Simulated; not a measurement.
## Angle-resolved view of monolayer T-MgBr2

How far below the vacuum do the levels of monolayer T-MgBr2 lie, and where along the normal do they sit?

Program: an electronic-structure code. Level of theory: DFT, PBEsol, plane-wave PAW, default files, scalar-relativistic, in the first sound run; inputs show where later runs differ. Results are calculated unless marked as measured.

Most raw output is cut from this account.

## (1) The starting structure

The cell holds 3 atoms: 2 Br and 1 Mg. Its edges and angles: a = 3.810 Å, b = 3.810 Å, c = 18.130 Å, α = 90.0°, β = 90.0°, γ = 120.0°. It derives from MgBr2. How the cell was made: sheets cut from a layered crystal; 1 sheet. Regions: L1, 1 atom (1 Br); L2, 1 atom (1 Mg); L3, 1 atom (1 Br). Vacuum lies along c.

## (2) Relaxing the atoms

The cut or typed positions aren't at rest, and spectra shift with geometry, so the relaxation comes first. A dispersion term is on.

input.yaml reads:

```yaml
crystal:
  lattice:
    - [3.81, 0.0, 0.0]
    - [-1.905, 3.299556788, 0.0]
    - [0.0, 0.0, 18.13]
  atoms:
    - { symbol: Br, position: [0.333333333, 0.666666667, 0.586321015] }
    - { symbol: Mg, position: [0.0, 0.0, 0.5] }
    - { symbol: Br, position: [0.666666667, 0.333333333, 0.413678985] }
kpoints:
  mp_grid: { grid: [6, 6, 1] }
scf:
  occupations: { method: fermi_dirac, width: 0.02 }
  n_extra_bands: 8
hamiltonian:
  xc: pbesol
  pseudopotentials: { kind: paw }
  dispersion: d3bj
output:
  forces: true
  write_potential: true
  volumetric_format: []
relax:
  f_tol: 0.03
  max_steps: 45
```

Run with:

```sh
$ dft run input.yaml --threads 4 --pin off --max-ram 10240MiB --backend cpu --events-out ev --progress --plain --runs-dir out
```

Wall time 2 s (4 threads of Arm Neoverse V1, shared host); peak memory 0.43 GiB.

Relaxation path:

| step | energy less that of the first step (eV) | largest force component (eV/Å) |
| --- | --- | --- |
| 1 | 0.0000 | 0.3673 |
| 2 | -0.0034 | 0.3630 |
| 3 | -0.0240 | 0.0091 |
| 4 | -0.0240 | 0.0089 |

The run keeps the 12 symmetry operations that it works with, so distortions that break them were not tested.

The atoms that moved most (Å):

| atom | dx | dy | dz | length |
| --- | --- | --- | --- | --- |
| Br1 | 0.000 | 0.000 | -0.066 | 0.066 |
| Br3 | 0.000 | 0.000 | 0.066 | 0.066 |

The relaxed structure:

```xyz
3
Lattice="3.8100 0.0000 0.0000 -1.9050 3.2996 0.0000 0.0000 0.0000 18.1300" Properties=species:S:1:pos:R:3
Br    0.0000    2.1997   10.5643
Mg    0.0000    0.0000    9.0650
Br    1.9050    1.0999    7.5657
```

This step gave:

```yaml
free_energy: -7389.9594 eV
fermi_energy: -1.477 eV
symmetry_operations: 12
gap_on_the_k_mesh: 4.848 eV
ionisation_potential_upper_face: 7.344 eV
upper_vacuum_level_less_the_lowest_empty_level_kohn_sham_affinity: 2.497 eV
ionisation_potential_lower_face: 7.344 eV
```

The relaxation ends 8.0 meV an atom lower, with a largest force component of 0.0089 eV/Å.

## (3) Layer-resolved bands, DOS and potential

The main run: bands along the zone's path, the projected DOS and the planar potential.

input.yaml reads:

```yaml
crystal:
  lattice:
    - [3.8099999998, 0.0, 0.0]
    - [-1.9049999999, 3.2995567882, 0.0]
    - [0.0, 0.0, 18.13]
  atoms:
    - { symbol: Br, position: [0.3333333333, 0.6666666667, 0.5826953812] }
    - { symbol: Mg, position: [0.0, 0.0, 0.5] }
    - { symbol: Br, position: [0.6666666667, 0.3333333333, 0.4173046188] }
kpoints:
  mp_grid: { grid: [12, 12, 1] }
scf:
  occupations: { method: fermi_dirac, width: 0.02 }
  n_extra_bands: 8
hamiltonian:
  xc: pbesol
  pseudopotentials: { kind: paw }
output:
  forces: true
  write_potential: true
  volumetric_format: []
  efg: { contact_densities: true }
  dos:
    projected: true
    de: 0.05
    e_range: [-30, 12]
    method: { smearing: { sigma: 0.12, scheme: gaussian } }
  eigenstates:
    kpoints:
      - [0.33333333, 0.33333333, 0.0]
      - [0.31666667, 0.31666667, 0.0]
      - [0.3, 0.3, 0.0]
      - [0.28333333, 0.28333333, 0.0]
      - [0.26666667, 0.26666667, 0.0]
      - [0.25, 0.25, 0.0]
      # [... 40 more points ...]
      - [0.36666667, 0.26666667, 0.0]
      - [0.35, 0.3, 0.0]
    e_range: [-8.0, 6.0]
    unfold:
      supercell_matrix: [[1, 0, 0], [0, 1, 0], [0, 0, 1]]
      layers:
        axis: 3
        edges: [0.196676, 0.437978, 0.466906, 0.533094, 0.562022, 0.803324]
```

Wall time 4.2 s (4 threads); peak memory 0.52 GiB; 15 s of CPU time.

This step gave:

```yaml
free_energy: -7389.5079 eV
fermi_energy: -1.471 eV
zero_of_energy: valence-band maximum
share_of_occupied_states_in_no_projected_shell: 0.0116 of the occupied states in the window
ionisation_potential_upper_face: 7.345 eV
ionisation_potential_lower_face: 7.345 eV
```

A(k,E), total over k along the path and E. Zero: valence-band maximum.

Ten even steps from '_' (0.02 eV⁻¹) to '@' (4.38 eV⁻¹), each cell a mean:
```
________....--==++====++++++====--::::::::::----==--..______
::::::::::::--::..::::......::::::::--::::::::::..__..::::::
______________..::....::::::....::::::::::....__..::::..____
__________________..::......::::__________..::::::__________
______________________::::::________________________________
____________________________________________________________
____________________________________________________________
____________________________________________________________
____________________________________________________________
____________________________________________________________
____________________________________________________________
____________________________________________________________
____________....::--==++**++==--::::....____________________
==--------==**##%%%%@@@@@@@@@@@@##******++++++++++++==--====
::----==++++----==++--......--====++======++++**++==------::
::------------==--..____________::--::::::::::::::====----::
======--------..__________________..--::..__________..--====
++====--------::::::::::::::::::::::----------::::------==++
..::::::....__________......__________..::------------::::..
____________________________________________________________
____________________________________________________________
____________________________________________________________
```
Columns: k along the path (Å⁻¹) from 0 to 2.60; rows upwards: E (eV) from -5.26 to 7.28.

A(k,E), top over k along the path and E. Zero: valence-band maximum.

Ten even steps from '0' (0.01 eV⁻¹) to '9' (1.51 eV⁻¹), each cell a mean:
```
000001244434443332111223321000
111111221221012212221111100111
000000002112221121111100011000
000000000121012200000111100000
000000000001210000000000000000
000000000000000000000000000000
000000000000000000000000000000
000000000000000000000000000000
000000000000000000000000000000
000000000000000000000000000000
000000000000000000000000000000
000000000000000000000000000000
000000112346664322110000000000
333334678899999976655555554333
233555334431112445444455543322
233323342100000022222222234332
443333210000000001221000001344
443332222111111122223222223334
111110000000000000012222222211
000000000000000000000000000000
000000000000000000000000000000
000000000000000000000000000000
```
Columns: k along the path (Å⁻¹) from 0 to 2.60; rows upwards: E (eV) from -5.26 to 7.28.

A(k,E), middle over k along the path and E. Zero: valence-band maximum.

Ten even steps from '0' (0.004 eV⁻¹) to '9' (0.475 eV⁻¹), each cell a mean:
```
111223555321112243334578873111
999988751221012224644444313799
111110124212321145576422377321
000000000342113310002467620000
000000000013431000000000000000
000000000000000000000000000000
000000000000000000000000000000
000000000000000000000000000000
000000000000000000000000000000
000000000000000000000000000000
000000000000000000000000000000
000000000000000000000000000000
000000011123332111100000000000
444334555677777665555544444444
333443224431112433444567654333
122344443100000133233333355321
666544421000000012431100012566
865556677776666777665443344568
223322111223332211124444444432
000000000000000000000001100000
000000000000000000000000000000
000000000000000000000000000000
```
Columns: k along the path (Å⁻¹) from 0 to 2.60; rows upwards: E (eV) from -5.26 to 7.28.

Peaks of A(k,E) at the labelled points: for each region the eleven nearest the zero at most, each over 6 % of that point's highest, and the highest may be left out; weight and spread sum the levels within three half widths or 0.3 eV, so near peaks share levels. Peaks of the spectral function, the first 40 of 54 rows:

| point | weight on | E (eV) | A (1/eV) | weight near the peak | rms spread of levels (eV) |
| --- | --- | --- | --- | --- | --- |
| K | total | -2.96 | 2.496 | 1 | 0 |
| K | total | -2.44 | 4.544 | 2 | 0 |
| K | total | -1.8 | 2.452 | 1 | 0 |
| K | total | -0.66 | 4.309 | 2 | 0 |
| K | total | 6.44 | 2.16 | 1 | 0 |
| K | top | -2.96 | 0.741 | 0.295 | 0 |
| K | top | -2.44 | 1.368 | 0.599 | 0 |
| K | top | -1.8 | 0.896 | 0.375 | 0 |
| K | top | -0.66 | 1.385 | 0.642 | 0 |
| K | top | 6.44 | 0.494 | 0.228 | 0 |
| K | middle | -2.96 | 0.386 | 0.154 | 0 |
| K | middle | -2.44 | 0.776 | 0.35 | 0 |
| K | middle | -1.82 | 0.139 | 0.04 | 0 |
| K | middle | -0.66 | 0.564 | 0.262 | 0 |
| K | middle | 6.44 | 0.836 | 0.388 | 0 |
| Γ | total | -2.94 | 2.158 | 1 | 0 |
| Γ | total | -0.34 | 5.77 | 5 | 0.208 |
| Γ | total | 0 | 5.124 | 4 | 0.168 |
| Γ | total | 4.86 | 2.183 | 1 | 0 |
| Γ | total | 5.96 | 2.241 | 1 | 0 |
| Γ | total | 7.16 | 4.321 | 2 | 0.008 |
| Γ | top | -2.94 | 0.547 | 0.252 | 0 |
| Γ | top | -0.34 | 1.995 | 1.745 | 0.206 |
| Γ | top | 0 | 1.875 | 1.444 | 0.168 |
| Γ | top | 4.86 | 0.629 | 0.288 | 0 |
| Γ | top | 5.96 | 0.693 | 0.311 | 0 |
| Γ | top | 7.16 | 1.183 | 0.549 | 0.007 |
| Γ | middle | -2.94 | 0.671 | 0.315 | 0 |
| Γ | middle | -0.36 | 0.488 | 0.393 | 0.203 |
| Γ | middle | -0.02 | 0.302 | 0.263 | 0.164 |
| Γ | middle | 4.86 | 0.365 | 0.17 | 0 |
| Γ | middle | 5.96 | 0.264 | 0.12 | 0 |
| Γ | middle | 7.16 | 0.129 | 0.058 | 0.007 |
| M | total | -3.44 | 2.288 | 1 | 0 |
| M | total | -2.86 | 2.308 | 1 | 0 |
| M | total | -1.18 | 4.012 | 2 | 0.054 |
| M | total | -0.58 | 3.372 | 2 | 0.091 |
| M | total | 5.44 | 2.168 | 1 | 0 |
| M | total | 6.74 | 2.317 | 1 | 0 |
| M | total | 7.24 | 2.308 | 1 | 0 |

The DOS has structure finer than the step of the table below, so its rows give means over 1 eV, whole bins alone (the curve runs from -15.5 to 8.81 eV). Peaks (eV: height): total -13.0: 9.40, -1.3: 4.94, -0.4: 8.90, 7.4: 5.55; Br 4p -2.8: 3.85, -1.3: 4.80, -0.4: 8.82; Br 4s -13.0: 9.26; Mg 3s -13.5: 0.349, -3.1: 0.610, 5.7: 0.776, 6.2: 1.39; Mg 3p* 6.9: 2.55, 7.4: 5.31, 8.2: 3.71.

* holds the states left over by the projection beside any projected weight of its own. Table of DOS by E, zero at the valence-band maximum; means over each step; values in states/eV/cell:

| E (eV) | total | Br 4p | Br 4s | Mg 3s | Mg 3p* |
| --- | --- | --- | --- | --- | --- |
| -14 | 0.310 | 0.00192 | 0.238 | 0.0702 | 0 |
| -13 | 3.69 | 0.0184 | 3.53 | 0.135 | 8.8e-5 |
| -12 | 5.4e-5 | 0 | 5.3e-5 | 0 | 0 |
| -11 | 0 | 0 | 0 | 0 | 0 |
| -10 | 0 | 0 | 0 | 0 | 0 |
| -9 | 0 | 0 | 0 | 0 | 0 |
| -8 | 0 | 0 | 0 | 0 | 0 |
| -7 | 0 | 0 | 0 | 0 | 0 |
| -6 | 0 | 0 | 0 | 0 | 0 |
| -5 | 0 | 0 | 0 | 0 | 0 |
| -4 | 0.0322 | 0.0251 | 3.8e-4 | 0.00653 | 2.2e-4 |
| -3 | 2.89 | 2.41 | 0.0863 | 0.358 | 0.0376 |
| -2 | 1.87 | 1.80 | 0.00337 | 0.0126 | 0.0517 |
| -1 | 4.67 | 4.57 | 0.00732 | 0.0136 | 0.0754 |
| 0 | 2.54 | 2.51 | 0.00149 | 0.00169 | 0.0218 |
| 1 | 0 | 0 | 0 | 0 | 0 |
| 2 | 0 | 0 | 0 | 0 | 0 |
| 3 | 0 | 0 | 0 | 0 | 0 |
| 4 | 0 | 0 | 0 | 0 | 0 |
| 5 | 0.174 | 0.0296 | 0.0205 | 0.0958 | 0.0285 |
| 6 | 1.78 | 0.330 | 0.0778 | 0.897 | 0.472 |
| 7 | 2.61 | 0.0792 | 0.0139 | 0.149 | 2.37 |
| 8 | 3.14 | 0.0592 | 0.00505 | 0.0457 | 3.03 |

Sums over each group's atoms; a table of it gives point samples, which can step over narrow peaks. DOS of the group against E, zero at the valence-band maximum; values in states/eV:

| E (eV) | layer 1: Br 4p | layer 3: Br 4p | layer 1: Br 4s | layer 3: Br 4s | layer 2: Mg 3s |
| --- | --- | --- | --- | --- | --- |
| -14 | 4.9e-5 | 4.9e-5 | 0.00756 | 0.00756 | 0.00526 |
| -12 | 0 | 0 | 0 | 0 | 0 |
| -10 | 0 | 0 | 0 | 0 | 0 |
| -8 | 0 | 0 | 0 | 0 | 0 |
| -6 | 0 | 0 | 0 | 0 | 0 |
| -4 | 0 | 0 | 0 | 0 | 2.0e-6 |
| -2 | 0.620 | 0.620 | 0.00116 | 0.00116 | 0.0119 |
| 0 | 0.484 | 0.484 | 1.7e-4 | 1.7e-4 | 5.5e-4 |
| 2 | 0 | 0 | 0 | 0 | 0 |
| 4 | 0 | 0 | 0 | 0 | 0 |
| 6 | 0.140 | 0.140 | 0.0333 | 0.0333 | 0.760 |
| 8 | 0.0307 | 0.0307 | 0.00207 | 0.00207 | 0.0371 |

This run's widths, added to any smearing of the DOS itself: Gaussian 0.3 eV, Lorentzian 0.2 eV plus 0.05 an eV of depth. Table of intensity by binding energy, zero at the valence-band maximum; values in % of the maximum within 13 eV:

| binding energy (eV) | 21.2 eV | 150 eV | 1486.7 eV | 9251.7 eV |
| --- | --- | --- | --- | --- |
| -1 | 2.10 | 2.20 | 2.17 | 1.35 |
| 0 | 30.2 | 30.3 | 30.2 | 17.7 |
| 1 | 64.4 | 64.8 | 64.6 | 37.8 |
| 2 | 29.4 | 30.1 | 29.8 | 17.7 |
| 3 | 38.1 | 44.1 | 41.3 | 26.8 |
| 4 | 3.38 | 3.99 | 3.73 | 2.50 |
| 5 | 0.992 | 1.32 | 1.23 | 0.984 |
| 6 | 0.511 | 0.867 | 0.786 | 0.776 |
| 7 | 0.318 | 0.770 | 0.675 | 0.812 |
| 8 | 0.219 | 0.848 | 0.721 | 1.01 |
| 9 | 0.161 | 1.12 | 0.933 | 1.46 |
| 10 | 0.123 | 1.80 | 1.47 | 2.45 |
| 11 | 0.0974 | 3.75 | 3.03 | 5.25 |
| 12 | - | 13.1 | 10.6 | 18.6 |
| 13 | - | 70.7 | 57.0 | 101 |
| 14 | - | 18.7 | 14.9 | 26.1 |
| 15 | - | 4.45 | 3.57 | 6.24 |

Maxima picked by a test of local sharpness, so broad peaks and shoulders can be missing; peaks within 0.45 eV of a curve's cut are left out. Valence peaks, by row:

| photon energy (eV) | binding energy (eV) | height (% of the maximum within 13 eV) | main shell | its share (%) |
| --- | --- | --- | --- | --- |
| 21.2 | 2.762 | 43.5 | Br 4p | 99.6 |
| 21.2 | 0.5121 | 100 | Br 4p | 99.98 |
| 150 | 13.06 | 71.32 | Br 4s | 98.29 |
| 150 | 2.812 | 48.8 | Br 4p | 87.77 |
| 150 | 0.5121 | 100 | Br 4p | 99.35 |
| 1487 | 13.06 | 57.46 | Br 4s | 98.94 |
| 1487 | 2.812 | 46.4 | Br 4p | 92.67 |
| 1487 | 0.5121 | 100 | Br 4p | 99.73 |
| 9252 | 13.06 | 101.6 | Br 4s | 99.65 |
| 9252 | 2.812 | 29.83 | Br 4p | 83.75 |
| 9252 | 0.5121 | 58.37 | Br 4p | 99.28 |

From the valence-band maximum. The planar mean, electrostatic potential by z:

| z (Å) | planar mean, electrostatic potential (eV) |
| --- | --- |
| 0.0 | 7.34 |
| 0.5 | 7.34 |
| 1.0 | 7.34 |
| 1.5 | 7.34 |
| 2.0 | 7.34 |
| 2.5 | 7.34 |
| 3.0 | 7.34 |
| 3.5 | 7.34 |
| 4.0 | 7.34 |
| 4.5 | 7.34 |
| 5.0 | 7.33 |
| 5.5 | 7.29 |
| 6.0 | 7.04 |
| 6.5 | 5.86 |
| 7.0 | -0.298 |
| 7.5 | -6.97 |
| 8.0 | -4.74 |
| 8.5 | -1.12 |
| 9.0 | -5.28 |
| 9.5 | -2.13 |
| 10.0 | -3.06 |
| 10.5 | -7.22 |
| 11.0 | -2.74 |
| 11.5 | 5.09 |
| 12.0 | 6.89 |
| 12.5 | 7.25 |
| 13.0 | 7.33 |
| 13.5 | 7.34 |
| 14.0 | 7.34 |
| 14.5 | 7.34 |
| 15.0 | 7.34 |
| 15.5 | 7.34 |
| 16.0 | 7.34 |
| 16.5 | 7.34 |
| 17.0 | 7.34 |
| 17.5 | 7.34 |

The intensity has structure finer than the step of the table below, so its rows give means over 1 eV, whole bins alone (the curve runs from -15.5 to 1.41 eV). Peaks (eV: height): Br K-beta valence -1.0: 100.0; Br K-beta valence, E along x -1.1: 98.3; Br K-beta valence, E along y -1.1: 98.3; Br K-beta valence, E along z -0.8: 104; Br L3-N1 -13.1: 99.9.

Shapes are the site's partial DOS without matrix elements, which overweights lines from ligand s bands. Intensity against emission energy less the core level's binding energy, zero at the valence-band maximum; means over each step; values in % of the unpolarised maximum:

| emission energy less the core level's binding energy (eV) | Br K-beta valence | Br K-beta valence, E along x | Br K-beta valence, E along y | Br K-beta valence, E along z | Br L3-N1 | Mg L2,3 |
| --- | --- | --- | --- | --- | --- | --- |
| -14 | 1.62 | 1.58 | 1.58 | 1.71 | 56.0 | 16.9 |
| -13 | 1.92 | 1.87 | 1.87 | 2.02 | 92.8 | 22.8 |
| -12 | 2.21 | 2.19 | 2.19 | 2.26 | 47.9 | 3.80 |
| -11 | 2.62 | 2.62 | 2.62 | 2.62 | 17.7 | 1.09 |
| -10 | 3.23 | 3.25 | 3.25 | 3.18 | 8.48 | 0.548 |
| -9 | 4.14 | 4.18 | 4.18 | 4.04 | 4.92 | 0.359 |
| -8 | 5.52 | 5.60 | 5.60 | 5.36 | 3.22 | 0.289 |
| -7 | 7.77 | 7.92 | 7.92 | 7.49 | 2.31 | 0.291 |
| -6 | 11.8 | 12.1 | 12.1 | 11.2 | 1.79 | 0.387 |
| -5 | 19.8 | 20.3 | 20.3 | 18.6 | 1.59 | 0.806 |
| -4 | 36.5 | 37.7 | 37.7 | 34.1 | 2.10 | 10.5 |
| -3 | 62.3 | 63.9 | 63.9 | 59.0 | 3.63 | 72.7 |
| -2 | 85.1 | 86.3 | 86.3 | 82.6 | 2.21 | 8.69 |
| -1 | 98.1 | 96.5 | 96.5 | 101 | 1.24 | 3.92 |
| 0 | 76.8 | 73.8 | 73.8 | 82.8 | 0.799 | 0.852 |

Sums over each group's atoms; left-over states aren't shared out by site. Site centres, by row:

| group | element | shell | occupied states | centre of occupied part (eV) | centre up to the window's top (eV) |
| --- | --- | --- | --- | --- | --- |
| layer 1 | Br | 4s | 1.934 | -12.82 | -12.26 |
| layer 1 | Br | 4p | 5.671 | -1.41 | -1.071 |
| layer 2 | Mg | 3s | 0.5975 | -6.527 | 1.948 |
| layer 3 | Br | 4s | 1.934 | -12.82 | -12.26 |
| layer 3 | Br | 4p | 5.671 | -1.41 | -1.071 |

Shapes are the site's partial DOS without matrix elements, which overweights lines from ligand s bands. Emission peaks, by row:

| line | energy (eV) | height (%) |
| --- | --- | --- |
| Br K-beta valence | -0.9621 | 100 |
| Br K-beta valence, E along x | -1.062 | 98.34 |
| Br K-beta valence, E along y | -1.062 | 98.34 |
| Br K-beta valence, E along z | -0.8121 | 104.3 |
| Br L3-N1 | -13.06 | 100 |
| Mg L2,3 | -13.41 | 33.33 |
| Mg L2,3 | -3.062 | 100 |

[end of part 1 of 2]

[Logs are printed without paths, hosts, clocks, repeated set-up lines and the standing remarks that a program may print on its own settings, such as how far it seeks lower states.]

[Hosts, paths, dates, database ids (printed as entryN), source tags and the programs' standing remarks are cut or masked in the printed files.]

[Maps of the electrostatic potential energy from the program leave out the sawtooth potential of an applied field or a dipole correction, so their vacuum need not be flat; work functions include it.]
